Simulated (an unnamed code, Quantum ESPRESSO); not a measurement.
# HoP (Fm-3m): electron-phonon coupling

Wanted: the coupling constant λ of HoP (Fm-3m) at ambient pressure.

Calculated with Quantum ESPRESSO 7.5; DFT PBEsol, scalar-relativistic, plane waves, PseudoDojo norm-conserving, 4f in core pseudopotentials.

## Step 1: The structure

Symmetry: Fm-3m, No. 225, cubic system. Conventional cell: a = 5.620 Å, b = 5.620 Å, c = 5.620 Å, α = 90.00°, β = 90.00°, γ = 90.00°. Nearest to Ho lie 6 P at 2.81 Å. Nearest to P lie 6 Ho at 2.81 Å. Farther neighbours are not listed.

## Step 2: A probe with smearing

A cheap run with smearing and empty bands tells whether the crystal has a gap, which decides between fixed occupations and smearing later on.

probe.in reads:

```
 &control
    calculation='scf',
    prefix='x',
    outdir='./tmp',
    pseudo_dir='./pseudo',
    tprnfor=.true.,
    tstress=.true.,
    verbosity='high',
 /
 &system
    ibrav=0,
    nat=2,
    ntyp=2,
    ecutwfc=42.0,
    input_dft='pbesol',
    occupations='smearing',
    smearing='gaussian',
    degauss=0.01,
 /
 &electrons
    conv_thr=1.0d-07,
    mixing_beta=0.7,
    electron_maxstep=100,
 /
ATOMIC_SPECIES
 Ho    164.9303  Ho.upf
 P      30.9738  P.upf
CELL_PARAMETERS angstrom
    -2.810000000    0.000000000    2.810000000
     0.000000000    2.810000000    2.810000000
    -2.810000000    2.810000000    0.000000000
ATOMIC_POSITIONS crystal
 Ho     0.000000000   0.000000000   0.000000000
 P      0.500000000   0.500000000   0.500000000
K_POINTS automatic
 6 6 6 0 0 0
```

Started as:

```sh
$ OMP_NUM_THREADS=1 mpirun -n 4 pw.x -nk 4 -in probe.in > probe.out
```

The log of the run:

```text
[banners, grids, parts of the stress and lines that vanish by symmetry left out]
Program PWSCF v.7.5
     IMPORTANT: XC functional enforced from input :
     Exchange-correlation= PBESOL
                           (   1   4  10   8   0   0   0)
[...]
kinetic-energy cutoff     =      42.0000  Ry
     charge density cutoff     =     168.0000  Ry
     scf convergence threshold =      1.0E-07
[...]
Exchange-correlation= PBESOL
                           (   1   4  10   8   0   0   0)
[...]
48 Sym. Ops., with inversion, found
[...]
(     0          1          0      )
                  (     0          0          1      )
[...]
(  0.0000000  1.0000000  0.0000000 )
                  ( -0.0000000 -0.0000000  1.0000000 )
[...]
(     1          0         -1      )
[...]
( -0.0000000 -1.0000000 -0.0000000 )
[...]
(     0          1         -1      )
                  (     0          1          0      )
[...]
( -1.0000000  0.0000000  0.0000000 )
                  (  0.0000000  1.0000000 -0.0000000 )
[...]
number of k points=    16  Gaussian smearing, width (Ry)=  0.0100
[...]
End of self-consistent calculation
[...]
the Fermi energy is     9.5626 ev
!    total energy              =    -102.18331560 Ry
[...]
convergence has been achieved in   8 iterations
[...]
atom    1 type  1   force =     0.00000000    0.00000000   -0.00000000
     atom    2 type  2   force =    -0.00000000   -0.00000000    0.00000000
[...]
Total force =     0.000000     Total SCF correction =     0.000000
[...]
total   stress  (Ry/bohr**3)                   (kbar)     P=      -33.65
[...]
XML data file, charge density, pseudopotentials, collected wavefunctions

   JOB DONE.
```

The job ended after 1.6 s (4 MPI ranks of Arm Neoverse V2, shared host).

Numbers from this step:

* volume per atom: 22.19 Å³
* pressure: -3.365 GPa
* gap on the k-mesh: 0 eV

No gap opens on this mesh, so smearing is kept; the start stands at -3.4 GPa.

## Step 3: Relaxing the cell and atoms

The harmonic expansion starts where the forces on the atoms vanish, and stress shifts the frequencies, so cell and atoms are relaxed with tight thresholds.

relax.in reads:

```
 &control
    calculation='vc-relax',
    prefix='x',
    outdir='./tmp',
    pseudo_dir='./pseudo',
    tprnfor=.true.,
    tstress=.true.,
    forc_conv_thr=2.0d-05,
    etot_conv_thr=1.0d-07,
    nstep=40,
 /
 &system
    ibrav=0,
    nat=2,
    ntyp=2,
    ecutwfc=42.0,
    input_dft='pbesol',
    occupations='smearing',
    smearing='gaussian',
    degauss=0.02,
 /
 &electrons
    conv_thr=1.0d-11,
    mixing_beta=0.7,
    electron_maxstep=100,
 /
 &ions
 /
 &cell
    press_conv_thr=0.1,
 /
ATOMIC_SPECIES
 Ho    164.9303  Ho.upf
 P      30.9738  P.upf
CELL_PARAMETERS angstrom
    -2.810000000    0.000000000    2.810000000
     0.000000000    2.810000000    2.810000000
    -2.810000000    2.810000000    0.000000000
ATOMIC_POSITIONS crystal
 Ho     0.000000000   0.000000000   0.000000000
 P      0.500000000   0.500000000   0.500000000
K_POINTS automatic
 10 10 10 0 0 0
```

Started as:

```sh
$ OMP_NUM_THREADS=1 mpirun -n 4 pw.x -nk 4 -in relax.in > relax.out
```

The log of the run:

```text
[banners, grids, parts of the stress and lines that vanish by symmetry left out]
[banner, memory and clock lines left out]
Program PWSCF v.7.5

[...]
Exchange-correlation= PBESOL
                           (   1   4  10   8   0   0   0)
[...]
kinetic-energy cutoff     =      42.0000  Ry
     charge density cutoff     =     168.0000  Ry
     scf convergence threshold =      1.0E-11
[...]
energy convergence thresh.=      1.0E-07
     force convergence thresh. =      2.0E-05
     press convergence thresh. =      1.0E-01
     Exchange-correlation= PBESOL
                           (   1   4  10   8   0   0   0)
[...]
48 Sym. Ops., with inversion, found
[...]
number of k points=    47  Gaussian smearing, width (Ry)=  0.0200
[...]
c_bands:  1 eigenvalues not converged
[...]
End of self-consistent calculation
[...]
the Fermi energy is     9.7568 ev
!    total energy              =    -102.18411212 Ry
[...]
convergence has been achieved in  11 iterations
[...]
atom    1 type  1   force =    -0.00000000   -0.00000000    0.00000000
     atom    2 type  2   force =     0.00000000    0.00000000    0.00000000
     Total force =     0.000000     Total SCF correction =     0.000000
[...]
total   stress  (Ry/bohr**3)                   (kbar)     P=      -34.70
[...]
number of bfgs steps    =   0
[...]
CELL_PARAMETERS (angstrom)
[...]
ATOMIC_POSITIONS (crystal)
Ho               0.0000000000        0.0000000000       -0.0000000000
P                0.5000000000        0.5000000000        0.5000000000
[...]
New effective cutoffs (rho, wfc):  168.24   42.48
[...]
End of self-consistent calculation
[...]
the Fermi energy is     9.9674 ev
!    total energy              =    -102.18508171 Ry
[...]
convergence has been achieved in   7 iterations
[...]
atom    1 type  1   force =    -0.00000000   -0.00000000    0.00000000
     atom    2 type  2   force =     0.00000000    0.00000000   -0.00000000
     Total force =     0.000000     Total SCF correction =     0.000000
[...]
total   stress  (Ry/bohr**3)                   (kbar)     P=      -19.25
[...]
number of bfgs steps    =   1
[...]
CELL_PARAMETERS (angstrom)
[...]
ATOMIC_POSITIONS (crystal)
Ho               0.0000000000       -0.0000000000       -0.0000000000
P                0.5000000000        0.5000000000        0.5000000000
[...]
New effective cutoffs (rho, wfc):  170.69   43.10
[...]
End of self-consistent calculation
[...]
the Fermi energy is    10.2297 ev
!    total energy              =    -102.18547987 Ry
[...]
convergence has been achieved in   9 iterations
[...]
atom    1 type  1   force =     0.00000000    0.00000000    0.00000000
     atom    2 type  2   force =     0.00000000    0.00000000    0.00000000
     Total force =     0.000000     Total SCF correction =     0.000000
[...]
total   stress  (Ry/bohr**3)                   (kbar)     P=        1.03
[...]
number of bfgs steps    =   2
[...]
CELL_PARAMETERS (angstrom)
[...]
ATOMIC_POSITIONS (crystal)
[...]
New effective cutoffs (rho, wfc):  170.56   43.07
[...]
End of self-consistent calculation
[...]
the Fermi energy is    10.2164 ev
!    total energy              =    -102.18548094 Ry
[...]
convergence has been achieved in   7 iterations
[...]
atom    1 type  1   force =     0.00000000    0.00000000    0.00000000
     atom    2 type  2   force =     0.00000000    0.00000000    0.00000000
     Total force =     0.000000     Total SCF correction =     0.000000
[...]
total   stress  (Ry/bohr**3)                   (kbar)     P=       -0.03
[...]
number of bfgs steps    =   3
[...]
small trust_radius: resetting bfgs history
[...]
CELL_PARAMETERS (angstrom)
[...]
ATOMIC_POSITIONS (crystal)
[...]
New effective cutoffs (rho, wfc):  170.56   43.07
[...]
End of self-consistent calculation
[...]
the Fermi energy is    10.2165 ev
!    total energy              =    -102.18548094 Ry
[...]
convergence has been achieved in   3 iterations
[...]
atom    1 type  1   force =     0.00000000    0.00000000    0.00000000
     atom    2 type  2   force =    -0.00000000   -0.00000000   -0.00000000
     Total force =     0.000000     Total SCF correction =     0.000000
[...]
total   stress  (Ry/bohr**3)                   (kbar)     P=       -0.01
[...]
bfgs converged in   5 scf cycles and   4 bfgs steps
[...]
End of BFGS Geometry Optimization
     Final enthalpy           =    -102.1854809396 Ry
     File ./tmp/x.bfgs deleted, as requested
[...]
CELL_PARAMETERS (angstrom)
[...]
ATOMIC_POSITIONS (crystal)
Ho               0.0000000000       -0.0000000000       -0.0000000000
P                0.5000000000        0.5000000000        0.5000000000
[...]
Final scf calculation at the relaxed structure.
[...]
kinetic-energy cutoff     =      42.0000  Ry
     charge density cutoff     =     168.0000  Ry
     scf convergence threshold =      1.0E-13
[...]
press convergence thresh. =      1.0E-01
     Exchange-correlation= PBESOL
                           (   1   4  10   8   0   0   0)
[...]
48 Sym. Ops., with inversion, found
[...]
number of k points=    47  Gaussian smearing, width (Ry)=  0.0200
[...]
c_bands:  1 eigenvalues not converged
     c_bands:  1 eigenvalues not converged
     c_bands:  1 eigenvalues not converged
[...]
End of self-consistent calculation
[...]
the Fermi energy is    10.2165 ev
!    total energy              =    -102.18523699 Ry
[...]
convergence has been achieved in  13 iterations
[...]
atom    1 type  1   force =     0.00000000    0.00000000    0.00000000
     atom    2 type  2   force =     0.00000000    0.00000000    0.00000000
     Total force =     0.000000     Total SCF correction =     0.000000
[...]
total   stress  (Ry/bohr**3)                   (kbar)     P=       -1.15
[...]
XML data file, charge density, pseudopotentials, collected wavefunctions
```

Run time: 13 s. Hardware: 4 MPI ranks.

Relaxation path:

```tsv
step	energy less that of the first step (eV)	largest force (eV/Å)	pressure (GPa)	volume (Å³)
1	0.0000	0.0000	-3.47	44.38
2	-0.0132	0.0000	-1.93	43.60
3	-0.0186	0.0000	0.10	42.66
4	-0.0186	0.0000	0.00	42.71
5	-0.0186	0.0000	0.00	42.71
6	-0.0153	0.0000	-0.11	42.71
```

```tsv
conventional cell, symmetrised	before	after	change
a (Å)	5.620	5.549	-1.3 %
b (Å)	5.620	5.549	-1.3 %
c (Å)	5.620	5.549	-1.3 %
volume (Å³/atom)	22.19	21.35	-3.8 %
```

Final coordinates:

```
Ho P
1.0
    -2.77431    0.00000    2.77431
     0.00000    2.77431    2.77431
    -2.77431    2.77431    0.00000
Ho P
1 1
Cartesian
  0.0000 0.0000 0.0000
  -2.7743 2.7743 2.7743
```

The last row of the table of steps is pw.x's closing run on a basis chosen anew for the final cell, so its energy can jump.

Numbers from this step:

```
volume per atom : 21.35 Å³
pressure        : -0.1150 GPa
```

The volume changes by -3.8 % from the cell with which this run began.

## Step 4: Self-consistent run for the response

The response is built on this ground state, so it is converged far tighter than an energy would need. Smearing stays on, as the first look found no gap above 0.3 eV.

scf.in reads:

```
 &control
    calculation='scf',
    prefix='x',
    outdir='./tmp',
    pseudo_dir='./pseudo',
    tprnfor=.true.,
    tstress=.true.,
 /
 &system
    ibrav=0,
    nat=2,
    ntyp=2,
    ecutwfc=42.0,
    input_dft='pbesol',
    occupations='smearing',
    smearing='gaussian',
    degauss=0.02,
 /
 &electrons
    conv_thr=1.0d-12,
    mixing_beta=0.7,
    electron_maxstep=100,
 /
ATOMIC_SPECIES
 Ho    164.9303  Ho.upf
 P      30.9738  P.upf
CELL_PARAMETERS angstrom
    -2.774306495    0.000000000    2.774306495
     0.000000000    2.774306495    2.774306495
    -2.774306495    2.774306495    0.000000000
ATOMIC_POSITIONS crystal
 Ho     0.000000000   0.000000000   0.000000000
 P      0.500000000   0.500000000   0.500000000
K_POINTS automatic
 12 12 12 0 0 0
```

Started as:

```sh
$ OMP_NUM_THREADS=1 mpirun -n 4 pw.x -nk 4 -in scf.in > scf.out
```

The log of the run:

```text
[banners, grids, parts of the stress and lines that vanish by symmetry left out]
[banner, memory and clock lines left out]
Program PWSCF v.7.5

[...]
Exchange-correlation= PBESOL
                           (   1   4  10   8   0   0   0)
[...]
kinetic-energy cutoff     =      42.0000  Ry
     charge density cutoff     =     168.0000  Ry
     scf convergence threshold =      1.0E-12
[...]
Exchange-correlation= PBESOL
                           (   1   4  10   8   0   0   0)
[...]
48 Sym. Ops., with inversion, found
[...]
number of k points=    72  Gaussian smearing, width (Ry)=  0.0200
[...]
End of self-consistent calculation
[...]
the Fermi energy is    10.2181 ev
!    total energy              =    -102.18524345 Ry
[...]
convergence has been achieved in  14 iterations
[...]
atom    1 type  1   force =     0.00000000   -0.00000000    0.00000000
     atom    2 type  2   force =     0.00000000    0.00000000    0.00000000
     Total force =     0.000000     Total SCF correction =     0.000000
[...]
total   stress  (Ry/bohr**3)                   (kbar)     P=       -1.25
[...]
XML data file, charge density, pseudopotentials, collected wavefunctions
```

Run time: 5.5 s. Hardware: 4 MPI ranks; 22 s of CPU time.

This step gave:

```yaml
pressure: -0.125 GPa
```

The cell stands at -0.12 GPa, close enough for phonons.

## Step 5: Levels on a dense mesh

The coupling is a sum over pairs of states at the Fermi level and needs a much denser mesh than the density does.

scf_fit.in, as its differences from scf.in of step 4:

```diff
@@ -17,5 +17,6 @@
     degauss=0.02,
+    la2F=.true.,
  /
  &electrons
-    conv_thr=1.0d-12,
+    conv_thr=1.0d-10,
     mixing_beta=0.7,
@@ -34,2 +35,2 @@
 K_POINTS automatic
- 12 12 12 0 0 0
+ 24 24 24 0 0 0
```

Started as:

```sh
$ OMP_NUM_THREADS=1 mpirun -n 4 pw.x -nk 4 -in scf_fit.in > scf_fit.out
```

The log of the run:

```text
[banners, grids, parts of the stress and lines that vanish by symmetry left out]
[banner, memory and clock lines left out]
Program PWSCF v.7.5

[...]
Exchange-correlation= PBESOL
                           (   1   4  10   8   0   0   0)
[...]
kinetic-energy cutoff     =      42.0000  Ry
     charge density cutoff     =     168.0000  Ry
     scf convergence threshold =      1.0E-10
[...]
Exchange-correlation= PBESOL
                           (   1   4  10   8   0   0   0)
[...]
48 Sym. Ops., with inversion, found
[...]
number of k points=   413  Gaussian smearing, width (Ry)=  0.0200
[...]
End of self-consistent calculation
[...]
the Fermi energy is    10.2205 ev
!    total energy              =    -102.18524484 Ry
[...]
convergence has been achieved in  11 iterations
[...]
atom    1 type  1   force =    -0.00000000   -0.00000000   -0.00000000
     atom    2 type  2   force =     0.00000000   -0.00000000    0.00000000
     Total force =     0.000000     Total SCF correction =     0.000000
[...]
total   stress  (Ry/bohr**3)                   (kbar)     P=       -1.27
[...]
XML data file, charge density, pseudopotentials, collected wavefunctions
```

Elapsed: 22 s, on 4 MPI ranks.

Numbers from this step:

* pressure: -0.127 GPa

## Step 6: Ground state

The run on the dense mesh left its levels for the electron-phonon sums; ph.x needs the ground state on the coarse mesh, so pw.x runs once more in the same folder.

scf.in is that of step 4.

Started as:

```sh
$ OMP_NUM_THREADS=1 mpirun -n 4 pw.x -nk 4 -in scf.in > scf.out
```

The log of the run:

```text
[banners, grids, parts of the stress and lines that vanish by symmetry left out]
[banner, memory and clock lines left out]
Program PWSCF v.7.5

[...]
Exchange-correlation= PBESOL
                           (   1   4  10   8   0   0   0)
[...]
kinetic-energy cutoff     =      42.0000  Ry
     charge density cutoff     =     168.0000  Ry
     scf convergence threshold =      1.0E-12
[...]
Exchange-correlation= PBESOL
                           (   1   4  10   8   0   0   0)
[...]
48 Sym. Ops., with inversion, found
[...]
number of k points=    72  Gaussian smearing, width (Ry)=  0.0200
[...]
End of self-consistent calculation
[...]
the Fermi energy is    10.2181 ev
!    total energy              =    -102.18524345 Ry
[...]
convergence has been achieved in  14 iterations
[...]
atom    1 type  1   force =     0.00000000   -0.00000000    0.00000000
     atom    2 type  2   force =     0.00000000    0.00000000    0.00000000
     Total force =     0.000000     Total SCF correction =     0.000000
[...]
total   stress  (Ry/bohr**3)                   (kbar)     P=       -1.25
[...]
XML data file, charge density, pseudopotentials, collected wavefunctions
```

Wall time 5.4 s (4 MPI ranks); 21 s of CPU time.

This step gave:

| Quantity | Value |
| --- | --- |
| pressure | -0.125 GPa |

(Part 1 of 4 ends here.)

[Host names and launcher messages were left out of these logs when they were recorded.]

[Logs are printed without paths, hosts, clocks, repeated set-up lines and the standing remarks that a program may print on its own settings, such as how far it seeks lower states.]

[Hosts, paths, dates, database ids (printed as entryN), source tags and the programs' standing remarks are cut or masked in the printed files.]
